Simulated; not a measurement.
```
! title: Optical response of a layer of In2Te3 (model structure)
! method: DFT, PBE, plane-wave PAW, default files, scalar-relativistic, independent-particle optical response without local fields (and 2 further levels or steps)
! program: unnamed code
! settings of one run: response mesh 14×14×1, line width 0.1 eV, carrier damping 0.1 eV, cutoff 420 eV, Fermi-Dirac occupations, smearing width 0.05 eV, geometry relaxed
! cost: 3 runs, 4.2 min in all on 4 threads of AMD EPYC 9R45, shared host (the runs of this entry)
! notes: Values taken over the cell’s volume include its vacuum. The program’s warnings: optics on partly filled bands. The Fermi-Dirac width of 0.05 eV acts as an electron temperature of 580 K in the carriers’ term. In the base run ε includes the program’s bounded estimate of what the bands above those summed add. Spin-orbit coupling is left out although heavy atoms are present.
! gap on the path: 0 eV
! strongest absorbance peak: 3.59 eV
! peak absorbance: 26.3 %
CELL_PARAMETERS angstrom
4.26362 0.00052 0.00000
2.13026 3.69301 0.00000
0.00000 0.00000 22.10000
ATOMIC_POSITIONS crystal
Te 0.66602 0.66650 0.66074
Te 0.99919 0.99979 0.33926
Te 0.33261 0.33315 0.50000
In 0.99941 0.99986 0.59096
In 0.66581 0.66643 0.40904
```

[Logs are printed without paths, hosts, clocks, repeated set-up lines and the standing remarks that a program may print on its own settings, such as how far it seeks lower states.]

[Hosts, paths, dates, database ids (printed as entryN), source tags and the programs' standing remarks are cut or masked in the printed files.]
